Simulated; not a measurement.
## Collinear magnetic orders of EuCuAs

Does EuCuAs prefer parallel or opposed moments?

Calculated with an electronic-structure code; PBE with U = 6 eV on Eu f; plane-wave spin-polarised DFT, collinear, PAW, self-consistent single point; PAW set soft_1.

The experiments to compare with:

“Interplay between Magnetism and Topology: Large Topological Hall Effect in an Antiferromagnetic Topological Insulator, EuCuAs” (2023, pmc:10273232) reports for EuCuAs, hexagonal BeZrSi-type, by powder neutron diffraction (powder, zero field, 1.5 K): moment (ordered moment per Eu2+ in the helical phase) 6.95 ± 0.02 μB [refined ordered moment in an incommensurate helical structure, not a collinear state].

Most raw output is cut from this account.

## Step 1: The starting structure

Symmetry: P6_3/mmc, No. 194, hexagonal system. Conventional cell: a = 4.199 Å, b = 4.199 Å, c = 8.334 Å, α = 90.00°, β = 90.00°, γ = 120.00°. Nearest to Eu lie 6 As at 3.20 Å and 6 Cu at 3.20 Å. Nearest to Cu lie 3 As at 2.42 Å and 6 Eu at 3.20 Å. As has 3 Cu at 2.42 Å and 6 Eu at 3.20 Å nearest. Farther neighbours are not listed.

## Step 2: Order 1, typed as ferro ++

The first start has every moment pointing the same way.

Contents of input.yaml:

```yaml
crystal:
  lattice:
    - [4.1987926088, 0.0, 0.0]
    - [-2.0993963044, 3.6362610644, 0.0]
    - [0.0, 0.0, 8.33399635]
  atoms:
    - { symbol: Eu, position: [0.0, 0.0, 0.5], spin: 7.0 }
    - { symbol: Eu, position: [0.0, 0.0, 0.0], spin: 7.0 }
    - { symbol: Cu, position: [0.66666667, 0.33333333, 0.25] }
    - { symbol: Cu, position: [0.33333333, 0.66666667, 0.75] }
    - { symbol: As, position: [0.33333333, 0.66666667, 0.25] }
    - { symbol: As, position: [0.66666667, 0.33333333, 0.75] }
magnetization:
  spin_polarized: true
kpoints:
  mp_grid: { grid: [8, 8, 4] }
hamiltonian:
  xc: pbe
  hubbard:
    sites: [{ species: Eu, l: f, u_eff: 6.0 }]
    projectors: ortho-atomic
  pseudopotentials: { kind: paw, paw: { folder: soft_1 } }
scf:
  occupations: { method: fermi_dirac, width: 0.05 }
  lower_state_search: "off"
checkpoint:
  write: ground.run
  compress: false
  write_wavefunctions: false
  write_every: 100000
```

The run is started by

```
> dft run input.yaml --threads 4 --pin off --max-ram 15360MiB --backend cpu --events-out ev --progress --plain --runs-dir out
```

Run time: 14 s. Hardware: 4 threads of Arm Neoverse V2, shared host; peak memory 0.84 GiB; 53 s of CPU time.

Site moment by atom:

| atom | site moment (μB) |
| --- | --- |
| Eu1 | 6.91 |
| Eu2 | 6.91 |
| Cu3 | -0.02 |
| Cu4 | -0.02 |
| As5 | -0.04 |
| As6 | -0.04 |

The run ends ferromagnetic, with moments up to 6.91 μB.

## Step 3: Order 2, typed as antiferro +−

Opposed moments come next; the k mesh has the same density, so that energies compare.

Changes to input.yaml since step 2:

```diff
@@ -7,3 +7,3 @@
     - { symbol: Eu, position: [0.0, 0.0, 0.5], spin: 7.0 }
-    - { symbol: Eu, position: [0.0, 0.0, 0.0], spin: 7.0 }
+    - { symbol: Eu, position: [0.0, 0.0, 0.0], spin: -7.0 }
     - { symbol: Cu, position: [0.66666667, 0.33333333, 0.25] }
```

The job ended after 17 s (4 threads; peak memory 0.92 GiB).

Site moment by atom:

| atom | site moment (μB) |
| --- | --- |
| Eu1 | 6.92 |
| Eu2 | -6.92 |
| Cu3 | 0.00 |
| Cu4 | 0.00 |
| As5 | 0.00 |
| As6 | 0.00 |

The run ends antiferromagnetic, with moments up to 6.92 μB, 0.858 meV an atom above the first run in free energy.

## Step 4: Run 3 (antiferro q=(0,1/2,0) +−−+)

Wavevectors q are in fractions of the reciprocal vectors of the first cell as typed.

This order needs a doubled cell of 12 atoms.

input.yaml, the sections that differ from step 3:

```yaml
crystal:
  lattice:
    - [4.1987926088, 0.0, 0.0]
    - [-4.1987926088, 7.2725221288, 0.0]
    - [0.0, 0.0, 8.33399635]
  atoms:
    - { symbol: Eu, position: [0.0, 0.0, 0.5], spin: 7.0 }
    - { symbol: Eu, position: [0.0, 0.5, 0.5], spin: -7.0 }
    - { symbol: Eu, position: [0.0, 0.0, 0.0], spin: -7.0 }
    - { symbol: Eu, position: [0.0, 0.5, 0.0], spin: 7.0 }
    - { symbol: Cu, position: [0.66666667, 0.166666665, 0.25] }
    - { symbol: Cu, position: [0.66666667, 0.666666665, 0.25] }
    - { symbol: Cu, position: [0.33333333, 0.333333335, 0.75] }
    - { symbol: Cu, position: [0.33333333, 0.833333335, 0.75] }
    - { symbol: As, position: [0.33333333, 0.333333335, 0.25] }
    - { symbol: As, position: [0.33333333, 0.833333335, 0.25] }
    - { symbol: As, position: [0.66666667, 0.166666665, 0.75] }
    - { symbol: As, position: [0.66666667, 0.666666665, 0.75] }
kpoints:
  mp_grid: { grid: [8, 4, 4] }
# magnetization, hamiltonian, scf, checkpoint: as in step 3
```

The job ended after 37 s (4 threads; peak memory 2.6 GiB).

Site moment by atom:

| atom | site moment (μB) |
| --- | --- |
| Eu1 | 6.91 |
| Eu2 | -6.91 |
| Eu3 | -6.91 |
| Eu4 | 6.91 |
| Cu5 | 0.00 |
| Cu6 | 0.00 |
| Cu7 | 0.00 |
| Cu8 | 0.00 |
| As9 | 0.00 |
| As10 | 0.00 |
| As11 | 0.00 |
| As12 | 0.00 |

The run ends antiferromagnetic, with moments up to 6.91 μB, 1.79 meV an atom above the first run in free energy.

## Step 5: Run 4 (antiferro q=(0,1/2,0) +−+−)

A self-consistent run from these starting moments shows which magnetic state they lead to.

The cell is doubled to 12 atoms to hold this order.

Changes to input.yaml since step 4:

```diff
@@ -8,4 +8,4 @@
     - { symbol: Eu, position: [0.0, 0.5, 0.5], spin: -7.0 }
-    - { symbol: Eu, position: [0.0, 0.0, 0.0], spin: -7.0 }
-    - { symbol: Eu, position: [0.0, 0.5, 0.0], spin: 7.0 }
+    - { symbol: Eu, position: [0.0, 0.0, 0.0], spin: 7.0 }
+    - { symbol: Eu, position: [0.0, 0.5, 0.0], spin: -7.0 }
     - { symbol: Cu, position: [0.66666667, 0.166666665, 0.25] }
```

It took 38 s on 4 threads; peak memory 2.6 GiB.

The run ends antiferromagnetic, with moments up to 6.91 μB, 1.51 meV an atom above the first run in free energy.

## Step 6: Order 5, typed as antiferro q=(0,0,1/2) +−+−

This order needs a doubled cell of 12 atoms.

This run holds the same structure in another cell (b 8.398 → 4.199 Å, c 8.334 → 16.668 Å).

input.yaml, the sections that differ from step 5:

```yaml
crystal:
  lattice:
    - [4.1987926088, 0.0, 0.0]
    - [-2.0993963044, 3.6362610644, 0.0]
    - [0.0, 0.0, 16.6679927]
  atoms:
    - { symbol: Eu, position: [0.0, 0.0, 0.25], spin: 7.0 }
    - { symbol: Eu, position: [0.0, 0.0, 0.75], spin: -7.0 }
    - { symbol: Eu, position: [0.0, 0.0, 0.0], spin: 7.0 }
    - { symbol: Eu, position: [0.0, 0.0, 0.5], spin: -7.0 }
    - { symbol: Cu, position: [0.66666667, 0.33333333, 0.125] }
    - { symbol: Cu, position: [0.66666667, 0.33333333, 0.625] }
    - { symbol: Cu, position: [0.33333333, 0.66666667, 0.375] }
    - { symbol: Cu, position: [0.33333333, 0.66666667, 0.875] }
    - { symbol: As, position: [0.33333333, 0.66666667, 0.125] }
    - { symbol: As, position: [0.33333333, 0.66666667, 0.625] }
    - { symbol: As, position: [0.66666667, 0.33333333, 0.375] }
    - { symbol: As, position: [0.66666667, 0.33333333, 0.875] }
kpoints:
  mp_grid: { grid: [8, 8, 2] }
# magnetization, hamiltonian, scf, checkpoint: as in step 5
```

Elapsed: 41 s, on 4 threads; peak memory 1.7 GiB.

The run ends antiferromagnetic, with moments up to 6.91 μB, 0.379 meV an atom above the first run in free energy.

## Step 7: Energies of the orders

Lowest of the starts tried; no proof of the ground state. Ranking, by row:

| typed order | final state | order kept | energy over the lowest (meV an atom) | energy (meV a magnetic atom) | largest moment (μB) | net moment (μB a cell) | atoms |
| --- | --- | --- | --- | --- | --- | --- | --- |
| ferro ++ | ferromagnetic | yes | 0 | 0 | 6.91 | 14.05 | 6 |
| antiferro q=(0,0,1/2) +-+- | antiferromagnetic | yes | 0.379 | 1.136 | 6.915 | 0 | 12 |
| antiferro +- | antiferromagnetic | yes | 0.858 | 2.575 | 6.918 | 0 | 6 |
| antiferro q=(0,1/2,0) +-+- | antiferromagnetic | yes | 1.514 | 4.543 | 6.911 | 0 | 12 |
| antiferro q=(0,1/2,0) +--+ | antiferromagnetic | yes | 1.787 | 5.361 | 6.909 | 0 | 12 |

## Step 8: Do the couplings give these energies?

Couplings from a run on the lowest state (constrained moments), the nearest shells, then any above a tenth of the largest J:

| pair | distance (Å) | mean J (meV) | range within the shell (meV) |
| --- | --- | --- | --- |
| Eu–Eu | 4.17 | 0.330 | 0 |
| Eu–Eu | 4.20 | 0.471 | 0 |
| Eu–Eu | 5.92 | 0.00593 | 0 |
| Eu–Eu | 7.27 | -0.0235 | 0 |
| Eu–Eu | 8.33 | 0.0198 | 0 |
| Eu–Eu | 8.38 | 0.0617 | 0 |
| Eu–Eu | 8.40 | 0.0406 | 0 |
| Eu–Eu | 9.33 | 3.0e-5 | 0 |

With E = −Σ J e·e over ordered pairs, summed pair by pair out to 11.83 Å, the orders cost (meV a magnetic atom):

| typed order | self-consistent | from the couplings |
| --- | --- | --- |
| ferro ++ | 0.0 | 0.0 |
| antiferro q=(0,0,1/2) +-+- | 1.1 | 1.5 |
| antiferro +- | 2.6 | 3.1 |
| antiferro q=(0,1/2,0) +-+- | 4.5 | 4.7 |
| antiferro q=(0,1/2,0) +--+ | 5.4 | 5.6 |

## Step 9: Summary of results

```json
{
  "lowest state found": "ferromagnetic (typed ferro ++)",
  "largest site moment in that state": "6.91 μB",
  "net moment a cell in that state": "14.1 μB",
  "next state": "antiferromagnetic, 1.14 meV a magnetic atom higher"
}
```

In words: Of the runs that finished, the ferromagnetic state from the start «ferro ++» lies lowest, with moments up to 6.91 μB, 1.1 meV a magnetic atom below the next, an antiferromagnetic state. The two lowest states lie so close that the mesh, the functional or spin–orbit coupling could swap them. The moments on Eu change by no more than 1 % between the orders, so they keep their size. The couplings rank the orders as the self-consistent runs do; the largest miss is 0.533 meV, on an order at 2.57 meV. These are free energies at a smearing of 0.05 eV; extrapolated to zero width the step to the next state is 0.964 meV a magnetic atom.

Caveats: Only free energies at a smearing of 0.05 eV are compared; with states at the Fermi level the differences shift at zero width. Only 5 distinct collinear end states were compared; further patterns, canted and longer-period orders are not in the ranking. Computed site moments are spin alone, inside a sphere; measured ones hold the orbital part as well. The cell is a computed entry of a database, at its computed volume; whether it is the phase that this substance takes at low temperature was not checked, so the results belong to this structure alone. The program's own search for lower states was off in the run that this rests on. The 4f shell is half filled, so it carries no orbital moment to first order.

Computed beside measured:

| quantity | measured | PBE with U = 6 eV on Eu f |
| --- | --- | --- |
| moment (Eu) (μB) | 6.95 | 6.91 (-0.6 %) |

Measured values from pmc:10273232 (2023).

**Verdict.** The moment is off by -0.6 %. No cell relaxation is part of this session.

[Logs and program files are shortened in this print: banners, set-up blocks, solver, clock and traceback lines can be left out without a mark of their own.]

[Logs are printed without paths, hosts, clocks, repeated set-up lines and the standing remarks that a program may print on its own settings, such as how far it seeks lower states.]

[Hosts, paths, dates, database ids (printed as entryN), source tags and the programs' standing remarks are cut or masked in the printed files.]

[Where a cell is said to come from a database of computed structures, the database is the Materials Project.]
